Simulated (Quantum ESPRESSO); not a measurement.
**MnPd with spin–orbit coupling along several axes**

Which axis do the moments of MnPd prefer, and by how much?

Main program and level: Quantum ESPRESSO 7.5; PBEsol; plane waves with PseudoDojo 0.4.1 SR PBEsol standard potentials, then spin–orbit coupling on the fully relativistic files of the same set.

In doubt: a PseudoDojo file used here is known to give poor structures and forces, which bears on pressures, cells, forces and phonons.

## 1. The starting structure

Symmetry: P4/mmm, No. 123, tetragonal system. The conventional cell has a = 2.877 Å, b = 2.877 Å, c = 3.585 Å, α = 90.00°, β = 90.00°, γ = 90.00°. Nearest to Mn lie 8 Pd at 2.71 Å and 4 Mn at 2.88 Å. Pd has 8 Mn at 2.71 Å and 4 Pd at 2.88 Å nearest. Farther neighbours are not listed.

The cell comes from the Crystallography Open Database.

## 2. Collinear run on scalar-relativistic files

File pw.in:

```
&CONTROL
  calculation = 'scf'
  prefix = 'pwscf'
  outdir = './tmp'
  pseudo_dir = './pseudo'
  disk_io = 'low'
/
&SYSTEM
  ibrav = 0
  celldm(1) = 8
  nat = 2
  ntyp = 2
  ecutwfc = 96
  nbnd = 25
  occupations = 'smearing'
  smearing = 'fd'
  degauss = 0.00367493
  nspin = 2
  starting_magnetization(1) = 0.2333
  starting_magnetization(2) = 0
/
&ELECTRONS
  conv_thr = 4d-11
  electron_maxstep = 150
  mixing_beta = 0.3
/
ATOMIC_SPECIES
Mn     54.9380 Mn.upf
Pd    106.4200 Pd.upf
CELL_PARAMETERS alat
   0.6795927575685    0.0000000000000    0.0000000000000
   0.0000000000000    0.6795927575685    0.0000000000000
   0.0000000000000    0.0000000000000    0.8468335195979
ATOMIC_POSITIONS crystal
Mn      0.0000000000    0.0000000000    0.0000000000
Pd      0.5000000000    0.5000000000    0.5000000000
K_POINTS automatic
10 10 10 0 0 0
```

Started as:

```
$ OMP_NUM_THREADS=1 mpirun -n 4 pw.x -nk 4 -in pw.in > pw.out
```

What it wrote:

```text
Program PWSCF v.7.5 starts

     Message from routine setup:
     using ibrav=0 with symmetry is DISCOURAGED, use correct ibrav instead

     K-points division:     npool     =       4
     Subspace diagonalization in iterative solution of the eigenvalue problem:

     G-vector sticks info
     --------------------
     sticks:   dense  smooth     PW     G-vecs:    dense   smooth      PW
     Sum         885     885    277                25367    25367    4211

     Using Slab Decomposition

     bravais-lattice index     =            0
     lattice parameter (alat)  =       8.0000  a.u.
     unit-cell volume          =     200.2468 (a.u.)^3
     number of atoms/cell      =            2
     number of atomic types    =            2
     number of electrons       =        33.00
     number of Kohn-Sham states=           25
     kinetic-energy cutoff     =      96.0000  Ry
     charge density cutoff     =     384.0000  Ry
     scf convergence threshold =      4.0E-11
     mixing beta               =       0.3000
     number of iterations used =            8  plain     mixing
     Exchange-correlation= PBESOL
                           (   1   4  10   8   0   0   0)

     celldm(1)=   8.000000  celldm(2)=   0.000000  celldm(3)=   0.000000
     celldm(4)=   0.000000  celldm(5)=   0.000000  celldm(6)=   0.000000

     crystal axes: (cart. coord. in units of alat)
               a(1) = (   0.679593   0.000000   0.000000 )
               a(2) = (   0.000000   0.679593   0.000000 )
               a(3) = (   0.000000   0.000000   0.846834 )

     reciprocal axes: (cart. coord. in units 2 pi/alat)
               b(1) = (  1.471469  0.000000  0.000000 )
               b(2) = (  0.000000  1.471469  0.000000 )
               b(3) = (  0.000000  0.000000  1.180870 )

     PseudoPot. # 1 for Mn read from file:
     Mn.upf
     Pseudo is Norm-conserving + core correction, Zval = 15.0
     Generated using ONCVPSP code by D. R. Hamann
     Using radial grid of 1448 points,  6 beta functions with:
                l(1) =   0
                l(2) =   0
                l(3) =   1
                l(4) =   1
                l(5) =   2
                l(6) =   2

     PseudoPot. # 2 for Pd read from file:
     Pd.upf
     Pseudo is Norm-conserving + core correction, Zval = 18.0
     Generated using ONCVPSP code by D. R. Hamann
     Using radial grid of 1238 points,  6 beta functions with:
                l(1) =   0
                l(2) =   0
                l(3) =   1
                l(4) =   1
                l(5) =   2
                l(6) =   2

     atomic species   valence    mass     pseudopotential
     Mn               15.00    54.93800     Mn( 1.00)
     Pd               18.00   106.42000     Pd( 1.00)

     Starting magnetic structure
     atomic species   magnetization
     Mn              0.233
     Pd              0.000

     16 Sym. Ops., with inversion, found

   Cartesian axes

     site n.     atom                  positions (alat units)
         1        Mn     tau(   1) = (   0.0000000   0.0000000   0.0000000  )
         2        Pd     tau(   2) = (   0.3397964   0.3397964   0.4234168  )

     number of k points=   126  Fermi-Dirac smearing, width (Ry)=  0.0037

     Number of k-points >= 100: set verbosity='high' to print them.

     Dense  grid:    25367 G-vectors     FFT dimensions: (  36,  36,  45)

     Generating pointlists ...
     new r_m :   0.2642 (alat units)  2.1136 (a.u.) for type    1
     new r_m :   0.2642 (alat units)  2.1136 (a.u.) for type    2

     Initial potential from superposition of free atoms

     starting charge      32.9994, renormalised to      33.0000
     Starting wfcs are   19 randomized atomic wfcs +    6 random wfcs

     Self-consistent Calculation

     iteration #  1     ecut=    96.00 Ry     beta= 0.30
     Davidson diagonalization with overlap
     ethr =  1.00E-02,  avg # of iterations =  4.2

     total energy              =    -483.50427909 Ry
     estimated scf accuracy    <       9.16181632 Ry

     total magnetization       =     1.58 Bohr mag/cell
     absolute magnetization    =     1.63 Bohr mag/cell

     iteration #  2     ecut=    96.00 Ry     beta= 0.30
     Davidson diagonalization with overlap
     ethr =  1.00E-02,  avg # of iterations =  2.2

     total energy              =    -486.78777542 Ry
     estimated scf accuracy    <      14.52079350 Ry

     total magnetization       =     0.89 Bohr mag/cell
     absolute magnetization    =     0.91 Bohr mag/cell

     iteration #  3     ecut=    96.00 Ry     beta= 0.30
     Davidson diagonalization with overlap
     ethr =  1.00E-02,  avg # of iterations =  2.0

     total energy              =    -487.02595704 Ry
     estimated scf accuracy    <       2.15530809 Ry

     total magnetization       =     2.77 Bohr mag/cell
     absolute magnetization    =     2.79 Bohr mag/cell

     [... further iterations left out ...]

     iteration # 16     ecut=    96.00 Ry     beta= 0.30
     Davidson diagonalization with overlap
     ethr =  1.33E-10,  avg # of iterations =  1.4

     total energy              =    -487.31321221 Ry
     estimated scf accuracy    <          6.9E-09 Ry

     total magnetization       =     4.36 Bohr mag/cell
     absolute magnetization    =     4.44 Bohr mag/cell

     iteration # 17     ecut=    96.00 Ry     beta= 0.30
     Davidson diagonalization with overlap
     ethr =  2.10E-11,  avg # of iterations =  2.0

     total energy              =    -487.31321222 Ry
     estimated scf accuracy    <          1.8E-09 Ry

     total magnetization       =     4.36 Bohr mag/cell
     absolute magnetization    =     4.44 Bohr mag/cell

     iteration # 18     ecut=    96.00 Ry     beta= 0.30
     Davidson diagonalization with overlap
     ethr =  5.60E-12,  avg # of iterations =  2.0

     total energy              =    -487.31321222 Ry
     estimated scf accuracy    <          1.4E-10 Ry

     total magnetization       =     4.36 Bohr mag/cell
     absolute magnetization    =     4.44 Bohr mag/cell

     iteration # 19     ecut=    96.00 Ry     beta= 0.30
     Davidson diagonalization with overlap
     ethr =  4.32E-13,  avg # of iterations =  2.0

     Magnetic moment per site  (integrated on atomic sphere of radius R)
     atom   1 (R=0.264)  charge= 13.5400  magn=  3.8903
     atom   2 (R=0.264)  charge= 16.3755  magn=  0.3581

     End of self-consistent calculation

     Number of k-points >= 100: set verbosity='high' to print the bands.

     the Fermi energy is    17.3259 ev

!    total energy              =    -487.31321222 Ry
     estimated scf accuracy    <          1.7E-12 Ry
     smearing contrib. (-TS)   =      -0.00046579 Ry
     internal energy E=F+TS    =    -487.31274643 Ry

     The total energy is F=E-TS. E is the sum of the following terms:
     one-electron contribution =    -177.85268258 Ry
     hartree contribution      =     108.01876504 Ry
     xc contribution           =     -77.33531086 Ry
     ewald contribution        =    -340.14351803 Ry

     total magnetization       =     4.36 Bohr mag/cell
     absolute magnetization    =     4.44 Bohr mag/cell

     convergence has been achieved in  19 iterations

=------------------------------------------------------------------------------=
   JOB DONE.
=------------------------------------------------------------------------------=
```

Run time: 2.3 min. Hardware: 4 MPI ranks of Intel Xeon Platinum 8175M at 2.50GHz (Skylake/Cascade Lake), shared host; peak memory 0.59 GiB; 9.2 min of CPU time.

Spin moment in the atom's sphere by atom:

```csv
atom,spin moment in the atom's sphere (μB)
Mn1,3.89
Pd2,0.36
```

Read from the output:

```yaml
smearing_term_ts: 0.006337 eV
magnetization: 4.357 μB
absolute_magnetization: 4.444 μB
final_state: ferromagnetic
```

## 3. One pass along [001] on 13×13×13

Each pass runs in a folder of its own that holds a copy of a collinear save from that input. The collinear spin density is turned to the axis, and its potential is diagonalised once with spin–orbit coupling on fully relativistic PseudoDojo files; the sums over occupied states, with the smearing term, are then compared.

File pass.in:

```
&CONTROL
  calculation = 'nscf'
  prefix = 'pwscf'
  outdir = './tmp'
  pseudo_dir = './pseudo_fr'
  disk_io = 'low'
/
&SYSTEM
  ibrav = 0
  celldm(1) = 8
  nat = 2
  ntyp = 2
  ecutwfc = 96
  nbnd = 48
  occupations = 'smearing'
  smearing = 'fd'
  degauss = 0.00367493
  noncolin = .true.
  lspinorb = .true.
  lforcet = .true.
  starting_magnetization(1) = 0.2333
  angle1(1) = 0
  angle2(1) = 0
  starting_magnetization(2) = 0
  angle1(2) = 0
  angle2(2) = 0
/
&ELECTRONS
  conv_thr = 4d-11
  electron_maxstep = 150
  mixing_beta = 0.3
  startingpot = 'file'
  startingwfc = 'random'
  diago_thr_init = 1d-09
  diago_full_acc = .true.
/
ATOMIC_SPECIES
Mn     54.9380 Mn.upf
Pd    106.4200 Pd.upf
CELL_PARAMETERS alat
   0.6795927575685    0.0000000000000    0.0000000000000
   0.0000000000000    0.6795927575685    0.0000000000000
   0.0000000000000    0.0000000000000    0.8468335195979
ATOMIC_POSITIONS crystal
Mn      0.0000000000    0.0000000000    0.0000000000
Pd      0.5000000000    0.5000000000    0.5000000000
K_POINTS automatic
13 13 13 0 0 0
```

Started as:

```
$ OMP_NUM_THREADS=1 mpirun -n 4 pw.x -nk 4 -in pass.in > pass.out
```

What it wrote:

```text
[banner, memory and clock lines left out]
Program PWSCF v.7.5 starts

     Fixed quantization axis for GGA:     0.000000    0.000000    1.000000
     Message from routine setup:
     using ibrav=0 with symmetry is DISCOURAGED, use correct ibrav instead

     bravais-lattice index     =            0
     lattice parameter (alat)  =       8.0000  a.u.
     unit-cell volume          =     200.2468 (a.u.)^3
     number of atoms/cell      =            2
     number of atomic types    =            2
     number of electrons       =        33.00
     number of Kohn-Sham states=           48
     kinetic-energy cutoff     =      96.0000  Ry
     charge density cutoff     =     384.0000  Ry
     Exchange-correlation= PBESOL
                           (   1   4  10   8   0   0   0)
     Noncollinear calculation with spin-orbit

     [... lines left out ...]
     PseudoPot. # 1 for Mn read from file:
     Mn.upf
     Pseudo is Norm-conserving + core correction, Zval = 15.0

     PseudoPot. # 2 for Pd read from file:
     Pd.upf
     Pseudo is Norm-conserving + core correction, Zval = 18.0

     atomic species   valence    mass     pseudopotential
     Mn               15.00    54.93800     Mn( 1.00)
     Pd               18.00   106.42000     Pd( 1.00)

     16 Sym. Ops., with inversion, found

   Cartesian axes

     site n.     atom                  positions (alat units)
         1        Mn     tau(   1) = (   0.0000000   0.0000000   0.0000000  )
         2        Pd     tau(   2) = (   0.3397964   0.3397964   0.4234168  )

     number of k points=   196  Fermi-Dirac smearing, width (Ry)=  0.0037

     Number of k-points >= 100: set verbosity='high' to print them.

     Dense  grid:    25367 G-vectors     FFT dimensions: (  36,  36,  45)

     Generating pointlists ...
     new r_m :   0.2642 (alat units)  2.1136 (a.u.) for type    1
     new r_m :   0.2642 (alat units)  2.1136 (a.u.) for type    2
     Message from routine read_rhog:
     some spin components not found

 -----------
Spin angles Theta, Phi (degree) =   0.0000  0.0000
 -----------

     The potential is recalculated from file :
     [... lines left out ...]
     Starting wfcs are random

     Band Structure Calculation
     Davidson diagonalization with overlap

     ethr =  1.00E-09,  avg # of iterations = 31.1

     End of band structure calculation

     Number of k-points >= 100: set verbosity='high' to print the bands.

     the Fermi energy is    17.3122 ev
     (compare with:    17.3259 eV, computed in scf)
```

Elapsed: 3.1 min, on 4 MPI ranks; peak memory 1.2 GiB.

## 4. One pass along [100] on 13×13×13

pass.in: that of step 3 with these lines changed.

```diff
@@ -21,6 +21,6 @@
   starting_magnetization(1) = 0.2333
-  angle1(1) = 0
+  angle1(1) = 90
   angle2(1) = 0
   starting_magnetization(2) = 0
-  angle1(2) = 0
+  angle1(2) = 90
   angle2(2) = 0
```

What it wrote:

```text
     [... lines left out ...]
Program PWSCF v.7.5 starts
     [... lines left out ...]
     number of atoms/cell      =            2
     [... lines left out ...]
     number of electrons       =        33.00
     number of Kohn-Sham states=           48
     kinetic-energy cutoff     =      96.0000  Ry
     charge density cutoff     =     384.0000  Ry
     [... lines left out ...]
     Noncollinear calculation with spin-orbit
     [... lines left out ...]
      8 Sym. Ops., with inversion, found
     [... lines left out ...]
     number of k points=   343  Fermi-Dirac smearing, width (Ry)=  0.0037
     [... lines left out ...]
Spin angles Theta, Phi (degree) =  90.0000  0.0000
     [... lines left out ...]
     the Fermi energy is    17.3129 ev
     (compare with:    17.3259 eV, computed in scf)
```

Wall time 6.1 min (4 MPI ranks); peak memory 1.9 GiB.

## 5. The smearing term

The sum of energies times occupations is what pw.x prints as eband (for fewer than 100 k points). With Fermi–Dirac smearing the quantity to compare holds −TS as well, computed here from the energies and weights in the run's XML file (meV a cell, from the first axis, mesh 13×13×13):

```csv
axis,plain sum,−TS,free energy
[001],0.0000,0.0000,0.0000
[100],0.1943,-0.0436,0.1507
```

## 6. Shares of the atoms

projwfc.x runs in the folder of each pass; ef_0 is the Fermi energy of the pass along the first axis on this mesh. The input for the second axis:

File projwfc.in:

```
&PROJWFC
  prefix = 'pwscf'
  outdir = './tmp'
  lsym = .false.
  filproj = 'proj'
  lforcet = .true.
  ef_0 = 17.31224805
  ngauss = -99
  degauss = 0.00367493
  DeltaE = 0.05
/
```

Started as:

```
$ OMP_NUM_THREADS=1 mpirun -n 4 projwfc.x -nk 4 -in projwfc.in > projwfc.out
```

Elapsed: 10 s, on 4 MPI ranks; peak memory 0.33 GiB.

The plain sum projected on atomic orbitals, with energies counted from the first axis' chemical potential (meV, from the first axis):

```csv
atom,[100]
Mn1,0.148
Pd2,-0.024
```

## 7. Anisotropy

A pass yields neither state nor moment: for the force theorem these columns are the collinear run's. Anisotropy, by row:

```csv
way,mesh,axis,state,energy less the first axis' (meV a primitive cell),largest spin moment (μB),CPU time (s)
force theorem,13x13x13,[001],ferromagnetic,0,3.89,745.2
force theorem,13x13x13,[100],ferromagnetic,0.1507,3.89,1459
```

## 8. What came out

```json
{
  "state": "ferromagnetic",
  "largest spin moment": "3.89 μB",
  "easy axis of those tried, on this mesh": "not resolved",
  "energy along [100] less [001] (force theorem)": "0.151 meV a primitive cell, 0.81 MJ/m³"
}
```

**Reading.** On 13×13×13, leaving out the smearing term would shift a difference by 0.044 meV, against 0.15 meV for the largest. On 13×13×13, in the projected sum for [100] the largest share falls on Mn1; the shares lack the smearing term and what the atomic orbitals miss, so they do not add up to the whole. Differences this small usually change with the mesh, so the easy axis is taken as not resolved. One mesh cannot show that the size is converged, and with itinerant moments even the sign can change with the mesh. Shape anisotropy is not included. The moments were started parallel in the primitive cell; if the crystal orders otherwise, its anisotropy is another.

[Logs and program files are shortened in this print: banners, set-up blocks, solver, clock and traceback lines can be left out without a mark of their own.]

[Logs are printed without paths, hosts, clocks, repeated set-up lines and the standing remarks that a program may print on its own settings, such as how far it seeks lower states.]

[Hosts, paths, dates, database ids (printed as entryN), source tags and the programs' standing remarks are cut or masked in the printed files.]

[Where a cell is said to come from a database of computed structures, the database is the Materials Project.]
